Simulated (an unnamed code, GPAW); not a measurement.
# HgIBr (model structure): what the settings do to the optical spectrum, part 2 of 2

How far do the settings move the optical read-outs of HgIBr (model structure)? The structure is a model built here, which may or may not match a known phase. The cell is first relaxed with the unnamed code.

GPAW 26.7.0; DFT, PBE, plane-wave PAW (GPAW data sets), scalar-relativistic, RPA, optical limit.

So far. Step 5 (Dielectric function, RPA): The most distinct maxima of the absorbance of the free sheet, E ∥ x lie at 3.64, 5.51, 7.67 and 9.42 eV, the highest at 5.51 eV.  Step 6 (Broadening, 0.3 eV): The static polarisability goes from 2.44 to 2.43 Å and the strongest peak goes from 5.54 to 5.56 eV.

### 7. Fewer bands

The geometry of step 5 again, with the band count changed.

How many empty bands does the window need?

df.py reads:

```python
from gpaw.response.df import DielectricFunction

df = DielectricFunction('full.gpw', frequencies={'type': 'nonlinear', 'domega0': 0.03, 'omega2': 8},
                        ecut=50,
                        eta=0.2,
                        nbands=31,
                        truncation='2D',
                        txt='df.txt')
for direction in ['x']:
    df.get_polarizability(xc='RPA', direction=direction, filename=f'df_{direction}.csv')
```

On the command line:

```bash
$ OMP_NUM_THREADS=1 python df.py
```

Numbers of over 12 decimals in the logs are rounded to 6 here.

Output:

```text
Using integrator: PointIntegrator
NonLinearFrequencyDescriptor(from 0.000 to 74.322 eV, 512 points)
Nonperiodic BCs:  [False False  True]
Using integrator: PointIntegrator
NonLinearFrequencyDescriptor(from 0.000 to 74.322 eV, 512 points)
Nonperiodic BCs:  [False False  True]

Calculating chi0 body with:
    Ground state adapter containing:
    Number of spins: 1
    Number of kpoints: 324
    Number of irreducible kpoints: 37
    Number of completely occupied states: 16
    Number of partially occupied states: 16

    Linear response parametrization:
    q_c: [0.0, 0.0, 0.0]
[...]
Calculating chi0 optical extensions with:
    Ground state adapter containing:
    Number of spins: 1
    Number of kpoints: 324
    Number of irreducible kpoints: 37
    Number of completely occupied states: 16
    Number of partially occupied states: 16

    Linear response parametrization:
    Number of frequency points: 512
    Planewave cutoff: 50.0
    Number of bands: 31
    Number of planewaves: 257
    Broadening (eta): 0.2
Integrating chi0 head and wings.

Symmetries of q_c:
    Direct symmetries (Uq -> q): 6
    Indirect symmetries (TUq -> q): 6
In total 12 allowed symmetries.

37 groups of equivalent kpoints. 88.580247% reduction.

Integral kind: spectral function wings
```

This step gave:

| Property | Result |
| --- | --- |
| static polarisability along x | 2.390 Å |
| strongest absorbance peak | 5.539 eV |
| peak absorbance | 9.551 % |

The runs together. Table of absorbance of the free sheet by photon energy; read off at these points:

```
photon energy (eV)  base run (%)  fewer bands (%)
              0.00             0                0
              0.50        0.0101          0.00998
              1.00        0.0494           0.0488
              1.50         0.187            0.185
              2.00         0.833            0.819
              2.50          1.92             1.89
              3.00          3.32             3.29
              3.50          7.41             7.26
              3.64          8.46             8.33
              4.00          7.08             7.02
              4.50          6.76             6.72
              4.70          7.47             7.59
              5.00          5.44             5.53
              5.50          9.42             9.46
              6.00          7.31             7.36
              6.50          6.93             6.92
              7.00          7.84                -
              7.50          8.29                -
              7.67          8.47                -
              8.00          7.84                -
              8.50          5.71                -
              9.00          5.88                -
              9.42          7.32                -
              9.50          7.23                -
             10.00          6.19                -
             10.50          5.59                -
             11.00          6.18                -
             11.50          5.38                -
             12.00          4.71                -
             12.50          4.83                -
             13.00          5.06                -
             13.50          4.97                -
             14.00          4.91                -
             14.50          4.40                -
```

The static polarisability goes from 2.44 to 2.39 Å and the strongest peak stays at 5.54 eV.

### 8. Tetrahedron sum

Another way to do the sum over the zone.

df.py: that of step 7 with these lines changed.

```diff
@@ -5,4 +5,5 @@
                         eta=0.2,
-                        nbands=31,
+                        nbands=61,
                         truncation='2D',
+                        integrationmode='tetrahedron integration',
                         txt='df.txt')
```

On the command line:

```bash
$ OMP_NUM_THREADS=1 python df.py
```

Output:

```text
Using integrator: TetrahedronIntegrator
NonLinearFrequencyDescriptor(from 0.000 to 82.780 eV, 523 points)
Nonperiodic BCs:  [False False  True]
Using integrator: TetrahedronIntegrator
NonLinearFrequencyDescriptor(from 0.000 to 82.780 eV, 523 points)
Nonperiodic BCs:  [False False  True]

Calculating chi0 body with:
    Ground state adapter containing:
    Number of spins: 1
    Number of kpoints: 324
    Number of irreducible kpoints: 37
    Number of completely occupied states: 16
    Number of partially occupied states: 16

    Linear response parametrization:
[...]
37 groups of equivalent kpoints. 88.580247% reduction.

Calculating chi0 optical extensions with:
    Ground state adapter containing:
    Number of spins: 1
    Number of kpoints: 324
    Number of irreducible kpoints: 37
    Number of completely occupied states: 16
    Number of partially occupied states: 16

    Linear response parametrization:
    Number of frequency points: 523
    Planewave cutoff: 50.0
    Number of bands: 61
    Number of planewaves: 257
    Broadening (eta): 0.2
Integrating chi0 head and wings.

Symmetries of q_c:
    Direct symmetries (Uq -> q): 6
    Indirect symmetries (TUq -> q): 6
In total 12 allowed symmetries.

37 groups of equivalent kpoints. 88.580247% reduction.
```

Numbers from this step:

| Quantity | Value |
| --- | --- |
| static polarisability along x | 2.362 Å |
| strongest absorbance peak | 7.660 eV |
| peak absorbance | 8.518 % |

The tetrahedron sum gives smoother curves; where it departs from the point sum, at least one of the two isn't converged on this mesh.

The absorbance of the free sheet has structure finer than the step of the table below, so its rows give means over 0.5 eV, whole bins alone (the curve runs from 0 to 15.0 eV). Peaks (eV: height): base run 3.64: 8.46, 5.51: 9.49, 7.67: 8.47, 9.42: 7.32; tetrahedron sum 3.76: 7.64, 7.67: 8.52, 9.48: 6.82.

The runs together. Absorbance of the free sheet against photon energy; means over each step:

```
photon energy (eV)  base run (%)  tetrahedron sum (%)
               0.5        0.0112               0.0105
               1.0        0.0525               0.0489
               1.5         0.213                0.191
               2.0         0.850                0.761
               2.5          1.97                 1.92
               3.0          3.39                 3.42
               3.5          6.96                 6.17
               4.0          7.19                 7.22
               4.5          6.86                 6.82
               5.0          6.01                 5.88
               5.5          8.66                 7.45
               6.0          7.25                 7.45
               6.5          6.88                 7.36
               7.0          7.85                 8.05
               7.5          8.35                 8.31
               8.0          7.69                 7.56
               8.5          5.77                 5.82
               9.0          5.99                 5.63
               9.5          7.07                 6.65
              10.0          6.17                 6.19
              10.5          5.65                 6.00
              11.0          6.01                 6.36
              11.5          5.38                 5.67
              12.0          4.77                 4.94
              12.5          4.86                 4.88
              13.0          5.05                 5.10
              13.5          4.98                 4.87
              14.0          4.87                 4.78
              14.5          4.40                 4.40
```

The static polarisability goes from 2.44 to 2.36 Å and the strongest peak, at 5.54 eV before, now lies at 7.66 eV (another peak of like height takes the lead).

### 9. Coarser mesh, 12×12×1

A change of the response mesh tests the sum over the zone.

This step: DFT, PBE, plane-wave PAW (GPAW data sets), scalar-relativistic, bands at fixed density (GPAW 26.7.0).

nscf.py reads:

```python
from ase.dft.bandgap import bandgap
from gpaw import GPAW, FermiDirac

calc = GPAW('gs.gpw').fixed_density(kpts={'size': (12, 12, 1), 'gamma': True}, nbands=67, convergence={'bands': 61},
                                    occupations=FermiDirac(0.001), txt='nscf.txt')
print('gap (eV)', bandgap(calc, output=None)[0])
print('direct gap (eV)', bandgap(calc, direct=True, output=None)[0])
print('top band over the Fermi level (eV)', min(calc.get_eigenvalues(kpt=k)[60] for k in range(len(calc.get_ibz_k_points()))) - calc.get_fermi_level())
calc.write('full.gpw', mode='all')
```

On the command line:

```bash
$ OMP_NUM_THREADS=1 python nscf.py
```

Output:

```text
Diagonalizing LCAO Hamiltonian
Converting LCAO to pw mode
convergence criteria:
- Maximum integral of absolute [eigenst]ate change: 4e-08 eV^2 / valence electron
maximum number of iterations: 150

SCF iterations
|iter     |      energy | eigst |  dens |
|iter:   1||             | +3.57 |       |
|iter:   2||             | +2.15 |       |
|iter:   3||             | +1.13 |       |
[...]
|iter:  14||             | -6.62 |       |
|iter:  15||             | -7.09 |       |
|iter:  16||             | -7.49c|       |
SCF steps: 16
  __  _  _
 | _ |_)|_||  |
 |__||  | ||/\| - 26.7.0

Versions:
  Python: 3.12.14
  ASE:    3.29.0
  Numpy:  2.5.5
  Scipy:  1.18.1
  Libxc:  7.0.0

Input parameters:
  mode=PW(ecut=500.0),
  convergence={'bands': 61},
  gpts=array([ 24,  24, 100]),
  kpts=MonkhorstPack(size=(12, 12, 1), gamma=True),
  maxiter=150,
  nbands=67,
  occupations=Occupations(name='fermi-dirac', width=0.001, fixmagmom=False),
  parallel={},
  xc=XC(name='PBE')

--- standard output ---
gap (eV) 1.737692
direct gap (eV) 1.737692
top band over the Fermi level (eV) 17.422386
```

### 10. Dielectric function on the coarser mesh, 12×12×1

The spectrum is a sum over the zone, so the mesh is the first thing to converge.

This step: DFT, PBE, plane-wave PAW (GPAW data sets), scalar-relativistic, RPA, optical limit (GPAW 26.7.0).

df.py: that of step 8 with these lines changed.

```diff
@@ -7,3 +7,2 @@
                         truncation='2D',
-                        integrationmode='tetrahedron integration',
                         txt='df.txt')
```

On the command line:

```bash
$ OMP_NUM_THREADS=1 python df.py
```

Output:

```text
Using integrator: PointIntegrator
NonLinearFrequencyDescriptor(from 0.000 to 82.780 eV, 523 points)
Nonperiodic BCs:  [False False  True]
Using integrator: PointIntegrator
NonLinearFrequencyDescriptor(from 0.000 to 82.780 eV, 523 points)
Nonperiodic BCs:  [False False  True]

Calculating chi0 body with:
    Ground state adapter containing:
    Number of spins: 1
    Number of kpoints: 144
    Number of irreducible kpoints: 19
    Number of completely occupied states: 16
    Number of partially occupied states: 16

    Linear response parametrization:
    q_c: [0.0, 0.0, 0.0]
[...]
Calculating chi0 optical extensions with:
    Ground state adapter containing:
    Number of spins: 1
    Number of kpoints: 144
    Number of irreducible kpoints: 19
    Number of completely occupied states: 16
    Number of partially occupied states: 16

    Linear response parametrization:
    Number of frequency points: 523
    Planewave cutoff: 50.0
    Number of bands: 61
    Number of planewaves: 257
    Broadening (eta): 0.2
Integrating chi0 head and wings.

Symmetries of q_c:
    Direct symmetries (Uq -> q): 6
    Indirect symmetries (TUq -> q): 6
In total 12 allowed symmetries.

19 groups of equivalent kpoints. 86.805556% reduction.

Integral kind: spectral function wings
```

This step gave:

```
static polarisability along x : 2.437 Å
```

The sum runs over mesh points 0.14 Å⁻¹ apart with no interpolation, so peaks are partly noise of the mesh and static values carry its error.

The absorbance of the free sheet has structure finer than the step of the table below, so its rows give means over 0.5 eV, whole bins alone (the curve runs from 0 to 15.0 eV). Peaks (eV: height): base run 3.64: 8.46, 5.51: 9.49, 7.67: 8.47, 9.42: 7.32; dielectric function on the coarser mesh, 12×12×1 3.72: 8.58, 5.71: 9.47, 7.67: 8.56, 9.42: 7.31.

The runs together. Table of absorbance of the free sheet by photon energy; means over each step:

```
photon energy (eV)  base run (%)  dielectric function on the coarser mesh, 12×12×1 (%)
               0.5        0.0112                                                0.0112
               1.0        0.0525                                                0.0528
               1.5         0.213                                                 0.216
               2.0         0.850                                                 0.847
               2.5          1.97                                                  1.97
               3.0          3.39                                                  3.39
               3.5          6.96                                                  6.95
               4.0          7.19                                                  7.20
               4.5          6.86                                                  6.83
               5.0          6.01                                                  6.07
               5.5          8.66                                                  8.62
               6.0          7.25                                                  7.13
               6.5          6.88                                                  7.01
               7.0          7.85                                                  7.85
               7.5          8.35                                                  8.33
               8.0          7.69                                                  7.69
               8.5          5.77                                                  5.76
               9.0          5.99                                                  6.00
               9.5          7.07                                                  7.07
              10.0          6.17                                                  6.16
              10.5          5.65                                                  5.65
              11.0          6.01                                                  6.02
              11.5          5.38                                                  5.37
              12.0          4.77                                                  4.76
              12.5          4.86                                                  4.88
              13.0          5.05                                                  5.07
              13.5          4.98                                                  4.94
              14.0          4.87                                                  4.90
              14.5          4.40                                                  4.39
```

The static polarisability stays at 2.44 Å.

### 11. Runs side by side

Results by setting:

```
no.                                                                 run  static polarisability along x (Å)
  1                                            dielectric function, RPA                              2.436
  2                                                  broadening, 0.3 eV                              2.429
  3                                                         fewer bands                              2.390
  4                                                     tetrahedron sum                              2.362
  5  dielectric function on the coarser mesh, 12×12×1 (k not converged)                              2.437
```

### 12. Outcome

* static polarisability along x: 2.44 Å
* strongest absorbance peak: 5.54 eV
* peak absorbance: 9.51 %

**Reading.** The static polarisability moves most in “tetrahedron sum” (-3 %) and “fewer bands” (-2 %). It changes by under 1 % in “broadening, 0.3 eV” and “dielectric function on the coarser mesh, 12×12×1”. In the base run the highest peak of the absorbance is 9.5 % of normally incident light, at 5.54 eV (E ∥ x, up to 15 eV). Across the runs of step 11 the static polarisability along x runs from 2.36 Å (tetrahedron sum) to 2.44 Å (dielectric function on the coarser mesh, 12×12×1 (k not converged)). Excitons and phonon-assisted transitions are missing; PBE gaps are as a rule too small, which pulls the onset down and the polarisability up, while the missing spin-orbit coupling works the other way with such heavy atoms. Spin-orbit coupling is left out although heavy atoms are present. The sum runs over mesh points, so small or evenly spaced maxima can still be ripples of the mesh. GPAW gives the polarisability directly, with the Coulomb interaction cut off across the sheet. In this version of GPAW the matrix elements of the optical limit are incomplete, which can lower ε − 1 by up to a tenth where first-row anions or d states rule, and shift it by more in d metals.

[Machine, clock and banner lines and Python warnings are left out of the logs.]

[Logs are printed without paths, hosts, clocks, repeated set-up lines and the standing remarks that a program may print on its own settings, such as how far it seeks lower states.]

[Hosts, paths, dates, database ids (printed as entryN), source tags and the programs' standing remarks are cut or masked in the printed files.]
